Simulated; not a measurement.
## LiF (Griceite, Fm-3m) under biaxial strain in the (001) plane

Wanted: the shifts of the zone-centre modes of LiF (Griceite, Fm-3m) with strain.

Program: an electronic-structure code. Level of theory: DFT LDA, scalar-relativistic, plane waves, PAW; PAW set soft_1. Results are calculated unless marked as measured.

### Step 1. Set-up

Symmetry: Fm-3m, No. 225, cubic system. Conventional cell: a = 4.028 Å, b = 4.028 Å, c = 4.028 Å, α = 90.00°, β = 90.00°, γ = 90.00°. Nearest to Li lie 6 F at 2.01 Å. Nearest to F lie 6 Li at 2.01 Å. Farther neighbours and most contacts between anions are not listed.

### Step 2. Bringing the structure to rest

Harmonic phonons are second derivatives at a point where the forces vanish, and they are wanted at zero stress, so atoms and cell are relaxed first.

Input file input.yaml:

```yaml
crystal:
  lattice:
    - [0.0, 2.014, 2.014]
    - [2.014, 0.0, 2.014]
    - [2.014, 2.014, 0.0]
  atoms:
    - { symbol: Li, position: [0.0, 0.0, 0.0] }
    - { symbol: F, position: [0.5, 0.5, 0.5] }
kpoints:
  mp_grid: { grid: [10, 10, 10] }
hamiltonian:
  xc: lda
  pseudopotentials: { kind: paw, paw: { folder: soft_1 }, xc_functional: pbe }
scf:
  occupations: { method: gaussian, width: 0.02 }
output:
  forces: true
  stress: true
  eigenvalues: true
  write_density: true
  write_potential: true
  elf: true
  volumetric_format: npy
relax:
  adjacent_minimum: "off"
  f_tol: 0.005
  max_steps: 80
  cell: { stress_tol: 0.05 }
```

Launch:

```
$ dft run input.yaml --threads 4 --pin off --max-ram 10240MiB --backend cpu --events-out ev --progress --plain --runs-dir out
```

Numbers of over 12 decimals in the logs are rounded to 6 here.

Log:

```text
Engine: dft, aarch64-unknown-linux-gnu
Pseudopotentials: kind: paw
Pseudopotential: Li, paw, valence charge 3, recommended cutoff 420 eV (normal), soft_1/Li.paw
Pseudopotential: F, paw, valence charge 7, recommended cutoff 420 eV (normal), soft_1/F.paw
Functional definition: SPW92
  exchange = slater_x
  correlation = pw_c
Crystal: 2 atoms, lattice volume = 16.338 Å³
Basis set: ecut = 420 eV, 331 PW (Γ)
Bands: 9, of which v1, the nominal top of the filled ones, is band 5 counted from 1 (4 counted from 0)
Symmetry: 48 space group operations
Space group: Fm-3m (ITA 225), of the structure as read, at distance tolerance 2.5e-5 Å
k-points: 47 of 1000
Non-local potential: Li, projectors of the file, l = 0: 3, l = 1: 2, l = 2: 1
Non-local potential: F, projectors of the file, l = 0: 2, l = 1: 2, l = 2: 1
PAW form: soft (Blöchl's): semilocal exchange-correlation on the pseudo side does not see the compensation charge
PAW frozen core: F, regenerated for the run's functional, and the local potential with it (the file was generated under x = pbe(κ = 0.804, μ = 0.219515), c = pbe(β = 0.066725))
PAW one-centre angular grid: Li, 110 points (default); XC on 64 Gauss nodes
PAW one-centre angular grid: F, 110 points (default); XC on 64 Gauss nodes
Initial density: superposition of atomic densities (chi_scale 0.1, normalization cell, long waves kept (reshape's long-wave potential 0.00 eV rms))
Initial wavefunctions: pseudopotential atomic-orbital guess
Functional: x = slater, c = lda
SCF iter   1: F=—  HF=-998.658595 eV  |F-HF|=—  |Δ(HF+E_count)|=         —  Δρ=6.37e-2  dr2=3.76e-1  ethr=3.10e-3  ⟨swp⟩=4.6  Hψ=2627  notcnv=0
preconditioner: auto → none  [insulator: Δε(μ)=8.155 eV  Ē_g=21.568 eV  σ=0.020 eV  W_gap=1.00  n_scr=0 (ndim 8)  ℏωp=26.0 eV  f_vac=0.000  D(μ)=0.00/eV (n_scr^D=0)  ε∞_Penn≈2.5]
SCF iter   2: F=—  HF=-998.670877 eV  |F-HF|=—  |Δ(HF+E_count)|=   1.23e-2  Δρ=3.42e-2  dr2=9.34e-2  ethr=3.10e-3  ⟨swp⟩=2.3  Hψ=1020  notcnv=0
SCF iter   3: F=—  HF=-998.671023 eV  |F-HF|=—  |Δ(HF+E_count)|=   1.45e-4  Δρ=1.43e-2  dr2=1.76e-2  ethr=9.34e-4  ⟨swp⟩=2.4  Hψ=749  notcnv=0
SCF iter   4: F=—  HF=-998.671223 eV  |F-HF|=—  |Δ(HF+E_count)|=   2.00e-4  Δρ=6.54e-4  dr2=3.65e-5  ethr=1.76e-4  ⟨swp⟩=2.5  Hψ=731  notcnv=0
SCF iter   5: F=—  HF=-998.671245 eV  |F-HF|=—  |Δ(HF+E_count)|=   2.19e-5  Δρ=3.32e-5  dr2=5.09e-8  ethr=1.00e-9  ⟨swp⟩=7.1  Hψ=2827  notcnv=0
SCF iter   6: F=-998.671245 eV  HF=-998.671245 eV  |F-HF|=1.66e-9  |Δ(HF+E_count)|=   1.02e-7  Δρ=5.92e-6  dr2=3.67e-9  ethr=5.09e-10  ⟨swp⟩=7.5  Hψ=2460  notcnv=0
SCF 1 converged in 6 iterations: F = -998.671245 eV  dr2 = 3.67e-9
  greatest PAW one-centre occupation: 1.000 electrons in one spin orbital (limit 2), on the Li atom at site 0 (counted from 0), in its partial waves of l = 0
relax step   1: F+E_penalty+E_count = -998.67124471 eV  Δ(F+E_penalty+E_count) = +0.000e0 eV  max|allowed force component| = 8.092e-29 eV/Å  Δτ_max = 0.0000 Å  P = -6.534 GPa  Ω = 16.338 Å³  (6 SCF iters, dr2 threshold 1.00e-7 eV, accepted)
Crystal: 2 atoms, lattice volume = 15.889 Å³
Initial density: handed on by an earlier stage of this run
Initial wavefunctions: those handed on with the density
iter 1 solved again at ethr=1.78e-6 eV; its pass at ethr=3.10e-3 eV (dr2=1.78e-4 eV) is discarded
SCF iter   1: F=—  HF=-998.688834 eV  |F-HF|=—  |Δ(HF+E_count)|=         —  Δρ=1.81e-3  dr2=1.94e-4  ethr=1.78e-6  ⟨swp⟩=1.1  Hψ=3455  notcnv=0
preconditioner: auto → none  [insulator: Δε(μ)=9.094 eV  Ē_g=22.504 eV  σ=0.020 eV  W_gap=1.00  n_scr=0 (ndim 8)  ℏωp=26.3 eV  f_vac=0.000  D(μ)=0.00/eV (n_scr^D=0)  ε∞_Penn≈2.4]
SCF iter   2: F=—  HF=-998.688775 eV  |F-HF|=—  |Δ(HF+E_count)|=   5.96e-5  Δρ=5.83e-4  dr2=3.45e-5  ethr=1.78e-6  ⟨swp⟩=2.7  Hψ=622  notcnv=0
SCF iter   3: F=—  HF=-998.688766 eV  |F-HF|=—  |Δ(HF+E_count)|=   8.16e-6  Δρ=3.71e-4  dr2=8.60e-6  ethr=3.45e-7  ⟨swp⟩=2.1  Hψ=633  notcnv=0
SCF iter   4: F=-998.688765 eV  HF=-998.688765 eV  |F-HF|=7.46e-9  |Δ(HF+E_count)|=   1.57e-6  Δρ=2.40e-5  dr2=2.68e-8  ethr=2.00e-9  ⟨swp⟩=5.0  Hψ=2103  notcnv=0
SCF 2 converged in 4 iterations: F = -998.688765 eV  dr2 = 2.68e-8
relax step   2: F+E_penalty+E_count = -998.68876479 eV  Δ(F+E_penalty+E_count) = -1.752e-2 eV  max|allowed force component| = 6.837e-29 eV/Å  Δτ_max = 0.0000 Å  P = -4.626 GPa  Ω = 15.889 Å³  energy of the carried Pulay correction = +1.821e-3 eV  (4 SCF iters, dr2 threshold 2.00e-7 eV, accepted)
Crystal: 2 atoms, lattice volume = 14.897 Å³
Basis set: ecut = 420 eV, 283 PW (Γ)
iter 1 solved again at ethr=1.16e-5 eV; its pass at ethr=3.10e-3 eV (dr2=1.16e-3 eV) is discarded
SCF iter   1: F=—  HF=-998.706709 eV  |F-HF|=—  |Δ(HF+E_count)|=         —  Δρ=4.52e-3  dr2=1.18e-3  ethr=1.16e-5  ⟨swp⟩=1.0  Hψ=3489  notcnv=0
preconditioner: auto → none  [insulator: Δε(μ)=9.724 eV  Ē_g=23.228 eV  σ=0.020 eV  W_gap=1.00  n_scr=0 (ndim 8)  ℏωp=27.2 eV  f_vac=0.000  D(μ)=0.00/eV (n_scr^D=0)  ε∞_Penn≈2.4]
SCF iter   2: F=—  HF=-998.706350 eV  |F-HF|=—  |Δ(HF+E_count)|=   3.59e-4  Δρ=1.39e-3  dr2=1.90e-4  ethr=1.16e-5  ⟨swp⟩=2.6  Hψ=781  notcnv=0
SCF iter   3: F=—  HF=-998.706302 eV  |F-HF|=—  |Δ(HF+E_count)|=   4.74e-5  Δρ=8.61e-4  dr2=4.37e-5  ethr=1.90e-6  ⟨swp⟩=2.3  Hψ=621  notcnv=0
SCF iter   4: F=—  HF=-998.706295 eV  |F-HF|=—  |Δ(HF+E_count)|=   7.21e-6  Δρ=5.53e-5  dr2=1.24e-7  ethr=2.00e-9  ⟨swp⟩=6.0  Hψ=2882  notcnv=0
SCF iter   5: F=-998.706295 eV  HF=-998.706295 eV  |F-HF|=2.94e-10  |Δ(HF+E_count)|=   4.53e-8  Δρ=3.38e-6  dr2=8.48e-10  ethr=1.24e-9  ⟨swp⟩=7.7  Hψ=2559  notcnv=0
SCF 3 converged in 5 iterations: F = -998.706295 eV  dr2 = 8.48e-10
relax step   3: F+E_penalty+E_count = -998.70629510 eV  Δ(F+E_penalty+E_count) = -1.753e-2 eV  max|allowed force component| = 3.593e-29 eV/Å  Δτ_max = 0.0000 Å  P = +0.588 GPa  Ω = 14.897 Å³  energy of the carried Pulay correction = +6.030e-3 eV  (5 SCF iters, dr2 threshold 2.00e-7 eV, accepted)
[...]
relax step   4: F+E_penalty+E_count = -998.70601194 eV  Δ(F+E_penalty+E_count) = +2.832e-4 eV  max|allowed force component| = 1.012e-29 eV/Å  Δτ_max = 0.0000 Å  P = -0.046 GPa  Ω = 15.002 Å³  energy of the carried Pulay correction = +5.569e-3 eV  (4 SCF iters, dr2 threshold 2.00e-7 eV, accepted)
[...]
relax step   5: F+E_penalty+E_count = -998.70258130 eV  Δ(F+E_penalty+E_count) = +3.431e-3 eV  max|allowed force component| = 9.475e-30 eV/Å  Δτ_max = 0.0000 Å  P = -0.517 GPa  Ω = 15.002 Å³  stress off target by 5.17e-1 GPa  SCF on the basis re-selected at this cell (its energy is not comparable with the rows above)  (5 SCF iters)
[...]
relax step   6: F+E_penalty+E_count = -998.70309017 eV  Δ(F+E_penalty+E_count) = -5.089e-4 eV  max|allowed force component| = 1.005e-29 eV/Å  Δτ_max = 0.0000 Å  P = +0.009 GPa  Ω = 14.916 Å³  energy of the carried Pulay correction = +3.711e-4 eV  (4 SCF iters, dr2 threshold 2.00e-7 eV, accepted)
iter 1 solved again at ethr=5.33e-6 eV; its pass at ethr=3.10e-3 eV (dr2=5.33e-4 eV) is discarded
SCF iter   1: F=—  HF=-998.702714 eV  |F-HF|=—  |Δ(HF+E_count)|=         —  Δρ=7.26e-5  dr2=1.16e-7  ethr=5.33e-6  ⟨swp⟩=1.7  Hψ=3444  notcnv=0
eigensolver tolerance schedule: the retry pair's looser diagonalisation over-reported the residual by 4605.99 of it (diagonalisation noise at an unbounded share of the residual, at the tolerance the schedule requests for it); recorded, not acted on — ethr = c·dr2/N_el stays at c = 1.0e-1
preconditioner: auto → none  [insulator: Δε(μ)=9.707 eV  Ē_g=23.209 eV  σ=0.020 eV  W_gap=1.00  n_scr=0 (ndim 8)  ℏωp=27.2 eV  f_vac=0.000  D(μ)=0.00/eV (n_scr^D=0)  ε∞_Penn≈2.4]
SCF iter   2: F=—  HF=-998.702714 eV  |F-HF|=—  |Δ(HF+E_count)|=   3.60e-7  Δρ=2.79e-5  dr2=3.06e-8  ethr=1.16e-9  ⟨swp⟩=2.0  Hψ=615  notcnv=0
SCF iter   3: F=—  HF=-998.702714 eV  |F-HF|=—  |Δ(HF+E_count)|=   3.98e-9  Δρ=1.41e-5  dr2=4.18e-9  ethr=3.06e-10  ⟨swp⟩=2.0  Hψ=547  notcnv=0
SCF iter   4: F=-998.702714 eV  HF=-998.702714 eV  |F-HF|=9.09e-12  |Δ(HF+E_count)|=  7.76e-10  Δρ=8.71e-7  dr2=1.92e-11  ethr=1.00e-12  ⟨swp⟩=3.3  Hψ=1688  notcnv=0
SCF 7 converged in 4 iterations: F = -998.702714 eV  dr2 = 1.92e-11
relax step   7: F+E_penalty+E_count = -998.70271368 eV  Δ(F+E_penalty+E_count) = +3.765e-4 eV  max|allowed force component| = 1.113e-29 eV/Å  Δτ_max = 0.0000 Å  P = -0.021 GPa  Ω = 14.916 Å³  stress off target by 2.14e-2 GPa  SCF on the basis re-selected at this cell (its energy is not comparable with the rows above)  (4 SCF iters)
basis re-selected at this cell: Δ(F+E_penalty+E_count) = +3.765e-4 eV, ΔP = -0.030 GPa vs the last step (what re-selecting the basis moved, of the pressure what is left beyond the Pulay correction that the steps carried, after the strain that the cell walked since its last selection, with what the two solves' SCF thresholds leave and, on support functions, any second-order correction that the steps lacked; it is no m [...]
SCF converged after 4 iterations
Free energy (F): -998.702714 eV
Harris-Foulkes:  -998.702714 eV  (|F-HF|=9.09e-12)
Internal energy: -998.702714 eV  (E = F + TS)
E sigma→0 (E₀):  -998.702714 eV
Fermi energy:    6.172737 eV
--- Per-component energies (eV) ---
  E_band       = -112.408799
  E_kinetic    = 215.530904
  E_local      = -625.402171  (includes V_loc(G=0)·N_el)
  E_nonlocal   = 70.477206
  E_hartree    = 214.247895
  E_xc         = -85.522342
  E_vxc        = -110.865273  (∫ρ·V_xc dr)
  E_paw        = -213.840375  (= ΣΔE_a)
  E_vpaw       = -90.646241  (= ΣTr[D̂ρ^β])
  E_aug_tail   = 0.001029  (compensation charges beyond the density's cutoff)
  E_ewald      = -574.308111
  E_core_change = 0.113252  (= ΣΔE_core)
  E_smearing   = -0.000000  (= −TS)
  E_closure    = -0.000000  (closes the sum)
  Σ components = -998.702714   (vs F -998.702714, Δ=0.00e0)
--- Forces (eV/Å), atoms counted from 1 ---
  atom   1  Li    -0.00000000     0.00000000    -0.00000000
  atom   2  F      0.00000000    -0.00000000     0.00000000
  max |Σ_I F_I| component: 2.19e-29 eV/Å
--- Stress (GPa, compression-positive) ---
       -0.021363       0.000000      -0.000000
       -0.000000      -0.021363      -0.000000
       -0.000000       0.000000      -0.021363
  P = ⅓ Tr σ = -0.0214 GPa (-0.214 kbar)
--- Band table (eV; the first three rows and the last of 47) ---
  k-point 0: bands = ["-38.2259", "-18.5188", "1.3190", "1.3190", "1.3190", "11.0265", "25.9459", "25.9459", "25.9459"]
  k-point 1: bands = ["-38.2162", "-18.4746", "0.9960", "1.2920", "1.2920", "11.3056", "23.0202", "24.5563", "24.5563"]
  k-point 2: bands = ["-38.1909", "-18.3549", "0.2194", "1.2236", "1.2236", "11.8885", "20.5055", "22.9567", "22.9567"]
  k-point 46: bands = ["-38.0976", "-17.6873", "-1.4827", "-0.7631", "0.3913", "16.6374", "16.8464", "19.2451", "21.5291"]
--- Relaxed structure (5 steps of the walk, 5 accepted, 2 SCFs on fresh bases) ---
  F+E_penalty+E_count = -998.70271368 eV   max|allowed force component| = 1.113e-29 eV/Å   (the final SCF, on the basis selected at the relaxed cell)
  cell:  # Å, volume = 14.9157 Å³
    - [0, 1.953758, 1.953758]
    - [1.953758, 0, 1.953758]
    - [1.953758, 1.953758, 0]
  atoms:
    - { symbol: Li, position: [0, 0, 0] }
    - { symbol: F, position: [0.5, 0.5, 0.5] }
```

It took 2.6 s on 4 threads of Arm Neoverse N1, shared host; peak memory 0.26 GiB.

The steps of the relaxation:

| step | energy less that of the first step (eV) | largest force component (eV/Å) | pressure (GPa) | volume (Å³) |
| --- | --- | --- | --- | --- |
| 1 | 0.0000 | 0.0000 | -6.53 | 16.34 |
| 2 | -0.0175 | 0.0000 | -4.63 | 15.89 |
| 3 | -0.0350 | 0.0000 | 0.59 | 14.90 |
| 4 | -0.0348 | 0.0000 | -0.05 | 15.00 |
| 5* | -0.0313 | 0.0000 | -0.52 | 15.00 |
| 6 | -0.0318 | 0.0000 | 0.01 | 14.92 |
| 7* | -0.0315 | 0.0000 | -0.02 | 14.92 |

Relaxation steps marked * repeat the geometry before them on a plane-wave basis chosen anew for their cell, so energy and pressure can jump there.

Forces are held to the 48 operations that the run works with; a distortion that breaks them can't arise in this run.

| conventional cell, symmetrised | before | after | change |
| --- | --- | --- | --- |
| a (Å) | 4.028 | 3.908 | -3.0 % |
| b (Å) | 4.028 | 3.908 | -3.0 % |
| c (Å) | 4.028 | 3.908 | -3.0 % |
| volume (Å³/atom) | 8.17 | 7.46 | -8.7 % |

Final coordinates:

```xyz
2
Lattice="0.0000 1.9538 1.9538 1.9538 0.0000 1.9538 1.9538 1.9538 0.0000" Properties=species:S:1:pos:R:3 pbc="T T T"
Li    0.0000    0.0000    0.0000
F     1.9538    1.9538    1.9538
```

This step gave:

- pressure: -0.02136 GPa
- gap on the k-mesh: 9.707 eV
- volume per atom: 7.458 Å³

Valence density in the ac plane of the conventional cell at fractional y = 0.000, with atoms of Li and F within 0.2 Å of it. It is the smooth field of the valence electrons, not physical close to the nuclei.

Ten even steps from '0' (0 e/Å³) to '9' (13 e/Å³), each cell a mean:
```
41000257410003
00000022100000
00000000000000
00000000000000
10000000000001
53000012100014
95100046200027
74100034100025
21000000000002
00000000000000
00000000000000
00000011000000
21000145300001
62000279510004
```
Columns run along a (3.9 Å), rows up along c (3.9 Å), edges of the conventional cell, whose origin can differ from the input's. Atoms in or near the plane, at fractional coordinates: Li at (0.00, 0.00), Li at (0.50, 0.50), F at (0.50, 0.00), F at (0.00, 0.50).

Electrostatic potential energy in the ac plane of the conventional cell at fractional y = 0.000, with atoms of Li and F within 0.2 Å of it. With pseudopotentials it is smooth inside the atoms' cores, unlike the true potential.

Values in eV, 14 rows by 14 columns, each cell a mean:
```
-30 -20  -5   5   2 -20 -37 -39 -31 -11   6   2 -11 -26
-14  -8   2   6   7  -4 -20 -25 -15   2   7   5  -2 -11
  1   3   6   7   8   7   2   0   5   7   8   7   5   2
  6   7   7   8   7   6   5   4   5   7   8   8   7   6
-15  -6   6   7   6   2  -5  -7  -2   4   7   7   2 -11
-35 -26  -6   7   3  -8 -20 -24 -16  -2   5   5 -15 -31
-41 -35 -15   6   1 -14 -30 -36 -24  -7   4   0 -25 -39
-39 -31 -11   6   2 -11 -26 -30 -20  -5   5   2 -20 -37
-25 -15   2   7   5  -2 -11 -14  -8   2   6   7  -4 -20
  0   5   7   8   7   5   2   1   3   6   7   8   7   2
  4   5   7   8   8   7   6   6   7   7   8   7   6   5
 -7  -2   4   7   7   2 -11 -15  -6   6   7   6   2  -5
-24 -16  -2   5   5 -15 -31 -35 -26  -6   7   3  -8 -20
-36 -24  -7   4   0 -25 -39 -41 -35 -15   6   1 -14 -30
```
Columns run along a (3.9 Å; values clipped at the 3rd and 97th percentile), rows up along c (3.9 Å), edges of the conventional cell, whose origin can differ from the input's. Atoms in or near the plane, at fractional coordinates: Li at (0.00, 0.00), Li at (0.50, 0.50), F at (0.50, 0.00), F at (0.00, 0.50).

ELF in the ac plane of the conventional cell at fractional y = 0.000, with atoms of Li and F within 0.2 Å of it. It is the smooth field of the valence electrons, not physical close to the nuclei.

Ten even steps from '0' (0.03) to '9' (0.94), each cell a mean:
```
85027876885027
20015788873002
00002577641000
54200122200135
87620001000478
78740056302688
57850289612786
68850278502787
88730022001578
76410000000257
22001355420012
10004788762000
63026887874005
96127865785028
```
Columns run along a (3.9 Å), rows up along c (3.9 Å), edges of the conventional cell, whose origin can differ from the input's. Atoms in or near the plane, at fractional coordinates: Li at (0.00, 0.00), Li at (0.50, 0.50), F at (0.50, 0.00), F at (0.00, 0.50).

In this step the volume went from 8.17 to 7.46 Å³/atom.

### Step 3. Bringing the structure to rest

The relaxation is repeated from its end on the same settings, as a check that it has come to rest.

input.yaml, the sections that differ from step 2:

```yaml
crystal:
  lattice:
    - [0.0, 1.9537582109, 1.9537582109]
    - [1.9537582109, 0.0, 1.9537582109]
    - [1.9537582109, 1.9537582109, 0.0]
  atoms:
    - { symbol: Li, position: [0.0, 0.0, 0.0] }
    - { symbol: F, position: [0.5, 0.5, 0.5] }
output:
  forces: true
  stress: true
  eigenvalues: true
# kpoints, hamiltonian, scf, relax: as in step 2
```

Log:

```text
[...]
Crystal: 2 atoms, lattice volume = 14.916 Å³
Basis set: ecut = 420 eV, 283 PW (Γ)
Bands: 9, of which v1, the nominal top of the filled ones, is band 5 counted from 1 (4 counted from 0)
Symmetry: 48 space group operations
[...]
k-points: 47 of 1000
[...]
P = ⅓ Tr σ = -0.0214 GPa (-0.214 kbar)
--- Band table (eV; the first three rows and the last of 47) ---
[...]
--- Relaxed structure (1 steps of the walk, 1 accepted, 1 SCFs on fresh bases) ---
[...]
cell:  # Å, volume = 14.9157 Å³
    - [0.0, 1.9537582109, 1.9537582109]
    - [1.9537582109, 0.0, 1.9537582109]
    - [1.9537582109, 1.9537582109, 0.0]
  atoms:
    - { symbol: Li, position: [0.0, 0.0, 0.0] }
    - { symbol: F, position: [0.5, 0.5, 0.5] }
[key lines of the parts left out:]
SCF converged after 4 iterations
Free energy (F): -998.702714 eV
Fermi energy:    6.172737 eV
```

The job ended after 0.81 s (4 threads; peak memory 0.25 GiB; 2.3 s of CPU time).

Little changed from the start: no atom moved by 0.005 Å and no cell edge by 0.1 %.

Numbers from this step:

```
pressure : -0.02135 GPa
```

In this step the volume went from 7.46 to 7.46 Å³/atom.

### Step 4. Tight relaxation

Phonons need small forces and stress, so the relaxation is finished with tight tolerances on 12×12×12 k points.

input.yaml, the sections that differ from step 3:

```yaml
kpoints:
  mp_grid: { grid: [12, 12, 12] }
scf:
  occupations: { method: fixed }
relax:
  adjacent_minimum: "off"
  f_tol: 0.001
  max_steps: 60
  cell: { stress_tol: 0.01 }
# crystal, hamiltonian, output: as in step 3
```

Log:

```text
[...]
Crystal: 2 atoms, lattice volume = 14.916 Å³
Basis set: ecut = 420 eV, 283 PW (Γ)
Bands: 9, of which v1, the nominal top of the filled ones, is band 5 counted from 1 (4 counted from 0)
Symmetry: 48 space group operations
[...]
k-points: 72 of 1728
[...]
P = ⅓ Tr σ = -0.0039 GPa (-0.039 kbar)
--- Band table (eV; the first three rows and the last of 72) ---
[...]
--- Relaxed structure (3 steps of the walk, 3 accepted, 1 SCFs on fresh bases) ---
[...]
cell:  # Å, volume = 14.9126 Å³
    - [0, 1.953626, 1.953626]
    - [1.953626, 0, 1.953626]
    - [1.953626, 1.953626, 0]
  atoms:
    - { symbol: Li, position: [0, 0, 0] }
    - { symbol: F, position: [0.500000, 0.500000, 0.500000] }
[key lines of the parts left out:]
SCF converged after 5 iterations
Free energy (F): -998.702733 eV
Fermi energy:    1.321657 eV
```

The job ended after 1.6 s (4 threads; peak memory 0.26 GiB).

Little changed from the start: no atom moved by 0.005 Å and no cell edge by 0.1 %.

Numbers from this step:

```
pressure          : -0.003897 GPa
gap on the k-mesh : 9.709 eV
volume per atom   : 7.456 Å³
```

The forces vanish by symmetry and the pressure is -0.004 GPa, within the tolerances set. The cell now holds 7.46 Å³/atom.

[end of part 1 of 3]

[Logs are printed without paths, hosts, clocks, repeated set-up lines and the standing remarks that a program may print on its own settings, such as how far it seeks lower states.]

[Hosts, paths, dates, database ids (printed as entryN), source tags and the programs' standing remarks are cut or masked in the printed files.]
